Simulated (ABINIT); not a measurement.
# Pt (Fm-3m): electron-phonon coupling, part 2 of 5

Wanted: the coupling constant λ of Pt (Fm-3m) at ambient pressure.

ABINIT 10.8.3; DFT PBE, scalar-relativistic, plane waves, PseudoDojo norm-conserving pseudopotentials.

So far. Step 3 (Relaxation): The volume changes by +3.7 % in this run and stands +3.7 % from the first cell. Step 4 (Ground state): The cell stands at -0.78 GPa: the relaxation ran with a smoothed and higher cutoff, and the difference is a stress of the finite basis. The relaxed cell has a = 3.970 Å (conventional setting).

## 5. Zone-centre response

At q = 0 one unit cell holds all displacements. The response is solved for single atoms along the cell's directions, and symmetry skips those that follow from others. The crystal is treated as a metal, which screens a static field, so no field response is asked.

The input, dfpt_gamma.abi:

```

# common to the responses
getwfk_filepath "gso_WFK"
kptopt 2
nqpt 1
qpt 0.0 0.0 0.0
asr 0
chneut 0

# displacements
rfphon 1
rfatpol 1 1
rfdir 1 1 1
tolvrs 1.0d-10
prtwf 0
prtpot 1

# basis, mesh and filling
ecut 38.0
ngkpt 12 12 12
nshiftk 1
shiftk 0.0 0.0 0.0
istwfk *1
occopt 7
tsmear 0.01
nband 15
nstep 100
diemac 1000000.0
prtebands 0
prtgsr 0

# cell and atoms
acell 5.304318594 5.304318594 5.304318594
rprim 
    0.0 0.7071067812 0.7071067812
    0.7071067812 0.0 0.7071067812
    0.7071067812 0.7071067812 0.0
ntypat 1
znucl 78
natom 1
typat 1
xred 
    0.0 0.0 0.0
pp_dirpath "./pseudo"
pseudos "Pt.upf"
```

Launch:

```bash
OMP_NUM_THREADS=1 mpirun -n 16 abinit dfpt_gamma.abi > dfpt_gamma.log
```

Numbers of over 12 decimals in the logs are rounded to 6 here.

dfpt_gamma.abo, the main output file:

```text
[banners, grids, parts of the stress and lines that vanish by symmetry left out]
- input  file    -> dfpt_gamma.abi
- output file    -> dfpt_gamma.abo
- root for input  files -> dfpt_gammai
- root for output files -> dfpt_gammao

 Symmetries : space group Fm -3 m (#225); Bravais cF (face-center cubic)
================================================================================
 Values of the parameters that define the memory need of the present run (RF).
     intxc =       0      iscf =       7    lmnmax =       8     lnmax =       8
     mgfft =      30  mpssoang =       4    mqgrid =    3001     natom =       1
  nloc_mem =       1    nspden =       1   nspinor =       1    nsppol =       1
      nsym =      48    n1xccc =    2501    ntypat =       1    occopt =       7
   xclevel =       2
-    mband =          15        mffmem =           1         mkmem =          55
-   mkqmem =          55        mk1mem =          55           mpw =        1243
      nfft =       27000          nkpt =         868
- my_mband =          15
================================================================================
================================================================================

--------------------------------------------------------------------------------
------------- Echo of variables that govern the present computation ------------
--------------------------------------------------------------------------------
-
- outvars: echo of selected default values
-   iomode0 =  0 , fftalg0 =312 , wfoptalg0 =  0
-
- outvars: echo of global parameters not present in the input file
-  max_nthreads =    1
-
 -outvars: echo values of preprocessed input variables --------
            acell      5.3043185940E+00  5.3043185940E+00  5.3043185940E+00 Bohr
              amu      1.95080000E+02
              asr           0
           chneut           0
             ecut      3.80000000E+01 Hartree
-          fftalg         312
           istwfk        1    0    0    0    0    0    1    0    0    0
                         0    0    0    0    0    0    0    0    0    0
                         0    0    0    0    0    0    0    0    0    0
                         0    0    0    0    0    0    0    0    0    0
                         0    0    0    0    0    0    0    0    0    0
                       outvar_i_n : Printing only first  50 k-points.
              ixc     -101130
              kpt      0.00000000E+00  0.00000000E+00  0.00000000E+00
                       8.33333333E-02  0.00000000E+00  0.00000000E+00
                       1.66666667E-01  0.00000000E+00  0.00000000E+00
                       2.50000000E-01  0.00000000E+00  0.00000000E+00
                       [...]
                       outvar_i_n : Printing only first  50 k-points.
           kptopt           2
         kptrlatt       12    0    0      0   12    0      0    0   12
          kptrlen      6.36518231E+01
P           mkmem          55
P          mkqmem          55
P          mk1mem          55
            natom           1
            nband          15
           nbdbuf           2
            ngfft          30      30      30
             nkpt         868
             nqpt           1
            nstep         100
             nsym          48
           ntypat           1
              occ      2.000000  2.000000  2.000000  2.000000  2.000000  2.000000
                       2.000000  2.000000  2.000000  0.000000  0.000000  0.000000
                       0.000000  0.000000  0.000000
                       2.000000  2.000000  2.000000  2.000000  2.000000  2.000000
                       [...]
                       prtocc : prtvol=0, do not print more k-points.
           occopt           7
        optdriver           1
        prtebands           0
           prtgsr           0
           prtpot           1
            prtwf           0
           rfphon           1
            rprim      0.0000000000E+00  7.0710678120E-01  7.0710678120E-01
                       7.0710678120E-01  0.0000000000E+00  7.0710678120E-01
                       7.0710678120E-01  7.0710678120E-01  0.0000000000E+00
          spgroup         225
           symrel      1  0  0   0  1  0   0  0  1      -1  0  0   0 -1  0   0  0 -1
                       0 -1  1   0 -1  0   1 -1  0       0  1 -1   0  1  0  -1  1  0
                      -1  0  0  -1  0  1  -1  1  0       1  0  0   1  0 -1   1 -1  0
                       0  1 -1   1  0 -1   0  0 -1       0 -1  1  -1  0  1   0  0  1
                       [...]
           tolvrs      1.00000000E-10
            typat      1
              wtk        0.00058    0.00116    0.00116    0.00116    0.00116    0.00116
                         0.00058    0.00116    0.00116    0.00116    0.00116    0.00116
                         0.00116    0.00116    0.00116    0.00116    0.00116    0.00116
                         0.00116    0.00116    0.00116    0.00116    0.00116    0.00116
                       [...]
                       outvars : Printing only first  50 k-points.
            znucl       78.00000

================================================================================

 chkinp: Checking input parameters for consistency.

================================================================================
== DATASET  1 ==================================================================
-   mpi_nproc: 16, omp_nthreads: 1 (-1 if OMP is not activated)

--- !DatasetInfo
iteration_state: {dtset: 1, }
dimensions: {natom: 1, nkpt: 868, mband: 15, nsppol: 1, nspinor: 1, nspden: 1, mpw: 1243, }
cutoff_energies: {ecut:  38.0, pawecutdg:  -1.0, }
electrons: {nelect:   1.80000000E+01, charge:   0.00000000E+00, occopt:   7.00000000E+00, tsmear:   1.00000000E-02, }
meta: {optdriver: 1, rfphon: 1, }
...

 mkfilename: getwfk from: gso_WFK

 Real(R)+Recip(G) space primitive vectors, cartesian coordinates (Bohr,Bohr^-1):
 R(1)=  0.0000000  3.7507196  3.7507196  G(1)= -0.1333078  0.1333078  0.1333078
 R(2)=  3.7507196  0.0000000  3.7507196  G(2)=  0.1333078 -0.1333078  0.1333078
 R(3)=  3.7507196  3.7507196  0.0000000  G(3)=  0.1333078  0.1333078 -0.1333078
 Unit cell volume ucvol=  1.0552948E+02 bohr^3
 Angles (23,13,12)=  6.00000000E+01  6.00000000E+01  6.00000000E+01 degrees
 setup1 : take into account q-point for computing boxcut.

 getcut: wavevector=  0.0000  0.0000  0.0000  ngfft=  30  30  30
         ecut(hartree)=     38.000   => boxcut(ratio)=   2.04041

--- Pseudopotential description ------------------------------------------------
- pspini: atom type   1  psp file is ./pseudo/Pt.upf

   4.77721329E+02                                ecore*ucvol(ha*bohr**3)
--------------------------------------------------------------------------------

 ==>  initialize data related to q vector <==

 The list of irreducible perturbations for this q vector is:
    1)    idir= 1    ipert=   1

================================================================================

 The perturbation idir=   2  ipert=   1 is
 symmetric of a previously calculated perturbation.
 So, its SCF calculation is not needed.

 The perturbation idir=   3  ipert=   1 is
 symmetric of a previously calculated perturbation.
 So, its SCF calculation is not needed.

--------------------------------------------------------------------------------
 Perturbation wavevector (in red.coord.)   0.000000  0.000000  0.000000
 Perturbation : displacement of atom   1   along direction   1
 Found     4 symmetries that leave the perturbation invariant.
 symkpt : the number of k-points, thanks to the symmetries,
 is reduced to   280 .

--------------------------------------------------------------------------------

--------------------------------------------------------------------------------

 dfpt_looppert : total number of electrons, from k and k+q
  fully or partially occupied states are    1.800000E+01 and    1.800000E+01.
 Initialisation of the first-order wave-functions :
  ireadwf=   0

--- !BeginCycle
iteration_state: {dtset: 1, }
solver: {iscf: 7, nstep: 100, nline: 4, wfoptalg: 0, }
tolerances: {tolvrs: 1.00E-10, }
...

     iter   2DEtotal(Ha)        deltaE(Ha) residm    vres2
-ETOT  1  0.864000     -3.340E+03 1.238E+01 5.052E+02
 ETOT  2  7.72842023008025E-03 -8.563E-01 3.000E-01 1.818E+01
 ETOT  3 -5.21779672169487E-04 -8.250E-03 1.373E-03 6.333E-01
 ETOT  4 -7.81654142599564E-04 -2.599E-04 2.988E-04 4.055E-03
 ETOT  5 -7.83494201812118E-04 -1.840E-06 2.543E-05 3.078E-05
 ETOT  6 -7.83497860709303E-04 -3.659E-09 5.905E-06 8.012E-06
 ETOT  7 -7.83501573721423E-04 -3.713E-09 5.228E-07 2.394E-07
 ETOT  8 -7.83501761077332E-04 -1.874E-10 1.256E-07 3.089E-10
 ETOT  9 -7.83501764260564E-04 -3.183E-12 1.120E-08 3.630E-12

 At SCF step    9       vres2   =  3.63E-12 < tolvrs=  1.00E-10 =>converged.
================================================================================

 ----iterations are completed or convergence reached----

 Mean square residual over all n,k,spin=   30.791E-13; max=  11.205E-09

 Thirteen components of 2nd-order total energy (hartree) are
 1,2,3: 0th-order hamiltonian combined with 1st-order wavefunctions
     kin0=   2.81040706E+03 eigvalue=   6.10027841E+01  local=  -1.66368658E+03
 4,5,6: 1st-order hamiltonian combined with 1st and 0th-order wfs
 loc psp =  -4.35251765E+03  Hartree=   1.00559664E+03     xc=  -1.86306909E+02
 note that "loc psp" includes a xc core correction that could be resolved
 7,8,9: eventually, occupation + non-local contributions
    edocc=   2.86376293E+02     enl0=   1.02706749E+03   enl1=  -2.32839591E+03
 1-9 gives the relaxation energy (to be shifted if some occ is /=2.0)
   erelax=  -3.34045678E+03
 10,11,12 Non-relaxation  contributions : frozen-wavefunctions and Ewald
 fr.local=   2.15756459E+03 fr.nonlo=   1.16419752E+03  Ewald=   0.00000000E+00
 13,14 Frozen wf xc core corrections (1) and (2)
 frxc 1  =  -2.96043440E+02  frxc 2 =   3.14737326E+02
 Resulting in :
 2DEtotal=   -0.7835017643E-03 Ha. Also 2DEtotal=   -0.213201691317E-01 eV
    (2DErelax=   -3.3404567812E+03 Ha. 2DEnonrelax=    3.3404559977E+03 Ha)
    (  non-var. 2DEtotal :   -7.8310301723E-04 Ha)

================================================================================

 ---- first-order wavefunction calculations are completed ----

 ==> Compute Derivative Database <==

  2nd-order matrix (non-cartesian coordinates, masses not included,
   asr not included )
     j1       j2             matrix element
  dir pert dir pert     real part     imaginary part

   1    1   1    1        -0.0007831036         0.0000000000
   1    1   2    1        -0.0003915518         0.0000000000
   1    1   3    1        -0.0003915518         0.0000000000
   1    1   2    3         0.0000000000         0.0000000000
   1    1   3    3         0.0000000000         0.0000000000

   2    1   1    1        -0.0003915518         0.0000000000
   2    1   2    1        -0.0007831036         0.0000000000
   2    1   3    1        -0.0003915518         0.0000000000
   2    1   1    3         0.0000000000         0.0000000000
   2    1   3    3         0.0000000000         0.0000000000

   3    1   1    1        -0.0003915518         0.0000000000
   3    1   2    1        -0.0003915518         0.0000000000
   3    1   3    1        -0.0007831036         0.0000000000
   3    1   1    3         0.0000000000         0.0000000000
   3    1   2    3         0.0000000000         0.0000000000

   1    3   2    1         0.0000000000         0.0000000000
   1    3   3    1         0.0000000000         0.0000000000

   2    3   1    1         0.0000000000         0.0000000000
   2    3   3    1         0.0000000000         0.0000000000

   3    3   1    1         0.0000000000         0.0000000000
   3    3   2    1         0.0000000000         0.0000000000

  Dynamical matrix, in cartesian coordinates,
   if specified in the inputs, asr has been imposed
     j1       j2             matrix element
  dir pert dir pert     real part    imaginary part

   1    1   1    1        -0.0000278330         0.0000000000
   1    1   2    1        -0.0000000000         0.0000000000
   1    1   3    1         0.0000000000         0.0000000000

   2    1   1    1        -0.0000000000         0.0000000000
   2    1   2    1        -0.0000278330         0.0000000000
   2    1   3    1        -0.0000000000         0.0000000000

   3    1   1    1         0.0000000000         0.0000000000
   3    1   2    1        -0.0000000000         0.0000000000
   3    1   3    1        -0.0000278330         0.0000000000

  Phonon wavevector (reduced coordinates) :  0.00000  0.00000  0.00000
 Phonon energies in Hartree :
  -8.846950E-06 -8.846950E-06 -8.846950E-06
 Phonon frequencies in cm-1    :
- -1.941681E+00 -1.941681E+00 -1.941681E+00

== END DATASET(S) ==============================================================
================================================================================

 -outvars: echo values of variables after computation
            acell      5.3043185940E+00  5.3043185940E+00  5.3043185940E+00 Bohr
           etotal     -7.8350176426E-04
            fcart      0.0000000000E+00  0.0000000000E+00  0.0000000000E+00
           strten      0.0000000000E+00  0.0000000000E+00  0.0000000000E+00
================================================================================
```

Wall time 14 s (16 MPI ranks of Arm Neoverse V1, shared host); 3.6 min of CPU time.

With one atom there are acoustic modes alone, which should vanish; they come out at 1.94 cm⁻¹ in size, the error that the sum rule removes later.

## 6. Linear response on the mesh

Linear response treats each wavevector of the 4×4×4 mesh in the unit cell; the first-order potentials are kept for the electron-phonon matrix elements.

The input, dfpt_q.abi:

```
ndtset 7

# wavevectors
qpt1 0.25 0.0 0.0
qpt2 0.5 0.0 0.0
qpt3 0.25 0.25 0.0
qpt4 0.5 0.25 0.0
qpt5 -0.25 0.25 0.0
qpt6 0.5 0.5 0.0
qpt7 -0.25 0.5 0.25

# displacements
getwfk_filepath "gso_WFK"
getwfq_filepath "gso_WFK"
kptopt 3
nqpt 1
rfphon 1
rfatpol 1 1
rfdir 1 1 1
tolvrs 1.0d-10
prtwf 0
prtpot 1

# basis, mesh and filling
ecut 38.0
ngkpt 12 12 12
nshiftk 1
shiftk 0.0 0.0 0.0
istwfk *1
occopt 7
tsmear 0.01
nband 15
nstep 100
diemac 1000000.0
prtebands 0
prtgsr 0

# cell and atoms
acell 5.304318594 5.304318594 5.304318594
rprim 
    0.0 0.7071067812 0.7071067812
    0.7071067812 0.0 0.7071067812
    0.7071067812 0.7071067812 0.0
ntypat 1
znucl 78
natom 1
typat 1
xred 
    0.0 0.0 0.0
pp_dirpath "./pseudo"
pseudos "Pt.upf"
```

Launch:

```bash
OMP_NUM_THREADS=1 mpirun -n 16 abinit dfpt_q.abi > dfpt_q.log
```

dfpt_q.abo, the main output file:

```text
[banners, grids, parts of the stress and lines that vanish by symmetry left out]
- input  file    -> dfpt_q.abi
- output file    -> dfpt_q.abo
- root for input  files -> dfpt_qi
[...]
DATASET    1 : space group Fm -3 m (#225); Bravais cF (face-center cubic)
[...]
nfft =       27000          nkpt =        1728
[...]
DATASET    2 : space group Fm -3 m (#225); Bravais cF (face-center cubic)
[...]
nfft =       27000          nkpt =        1728
[...]
DATASET    3 : space group Fm -3 m (#225); Bravais cF (face-center cubic)
[...]
nfft =       27000          nkpt =        1728
[...]
DATASET    4 : space group Fm -3 m (#225); Bravais cF (face-center cubic)
[...]
nfft =       27000          nkpt =        1728
[...]
DATASET    5 : space group Fm -3 m (#225); Bravais cF (face-center cubic)
[...]
nfft =       27000          nkpt =        1728
[...]
DATASET    6 : space group Fm -3 m (#225); Bravais cF (face-center cubic)
[...]
nfft =       27000          nkpt =        1728
[...]
DATASET    7 : space group Fm -3 m (#225); Bravais cF (face-center cubic)
[...]
nfft =       27000          nkpt =        1728
[...]
== DATASET  1 ==================================================================
[...]
cutoff_energies: {ecut:  38.0, pawecutdg:  -1.0, }
[...]
Perturbation : displacement of atom   1   along direction   1
[...]
-ETOT  1   4.876495     -4.034E+03 1.441E+01 3.927E+04
 ETOT  2   39.248064640969      3.437E+01 8.638E-02 7.723E+05
 ETOT  3   3.265322     -3.598E+01 6.073E-03 1.728E+04
 ETOT  4   2.408075     -8.572E-01 1.341E-04 2.479E+00
 ETOT  5   2.407664     -4.108E-04 5.058E-06 1.117E+00
[...]
At SCF step   13       vres2   =  1.38E-11 < tolvrs=  1.00E-10 =>converged.
[...]
Perturbation : displacement of atom   1   along direction   2
[...]
-ETOT  1   1.422094     -3.364E+03 1.250E+01 4.897E+02
[...]
At SCF step   12       vres2   =  1.32E-12 < tolvrs=  1.00E-10 =>converged.
[...]
Phonon wavevector (reduced coordinates) :  0.25000  0.00000  0.00000
 Phonon energies in Hartree :
[...]
Phonon frequencies in cm-1    :
-  5.158870E+01  5.158870E+01  1.267046E+02
[...]
== DATASET  2 ==================================================================
[...]
cutoff_energies: {ecut:  38.0, pawecutdg:  -1.0, }
[...]
- 78.00000  18.00000  171031                  znucl, zion, pspdat
[...]
Perturbation : displacement of atom   1   along direction   1
[...]
-ETOT  1   4.061206     -3.664E+03 1.176E+01 2.435E+02
[...]
At SCF step   12       vres2   =  3.24E-13 < tolvrs=  1.00E-10 =>converged.
[...]
Perturbation : displacement of atom   1   along direction   2
[...]
-ETOT  1   5.093802     -3.765E+03 1.384E+01 1.396E+02
[...]
ETOT  9   4.336397     -3.092E-11 3.325E-13 1.267E-09
 ETOT 10   4.336397      4.138E-11 1.100E-14 1.732E-11
 At SCF step   10       vres2   =  1.73E-11 < tolvrs=  1.00E-10 =>converged.
[...]
Phonon wavevector (reduced coordinates) : -0.25000  0.50000  0.25000
 Phonon energies in Hartree :
[...]
Phonon frequencies in cm-1    :
-  1.026980E+02  1.444867E+02  1.444867E+02
[...]
fcart7     0.0000000000E+00  0.0000000000E+00  0.0000000000E+00
       
================================================================================
```

Elapsed: 16 min, on 16 MPI ranks; 4.3 h of CPU time.

Numbers from this step:

| Quantity | Value |
| --- | --- |
| lowest mode on the q mesh (acoustic ones at the zone centre apart) | 51.59 cm⁻¹ |

Frequencies (cm⁻¹) before the sum rule at the irreducible wavevectors but Γ, which is solved apart; negative means imaginary. Frequencies by wavevector:

```csv
q (fractions),star,mode 1,mode 2,mode 3
0.25 0 0,8,51.59,51.59,126.7
0.5 0 0,4,87.43,87.43,184.3
0.25 0.25 0,6,74.38,74.38,130.3
0.5 0.25 0,24,101.3,107.9,167.2
-0.25 0.25 0,12,72.6,107.2,157.3
0.5 0.5 0,3,120.1,120.1,178.7
-0.25 0.5 0.25,6,102.7,144.5,144.5
```

(Part 2 of 5 ends here.)

[Host names and launcher messages were left out of these logs when they were recorded.]

[Logs are printed without paths, hosts, clocks, repeated set-up lines and the standing remarks that a program may print on its own settings, such as how far it seeks lower states.]

[Hosts, paths, dates, database ids (printed as entryN), source tags and the programs' standing remarks are cut or masked in the printed files.]
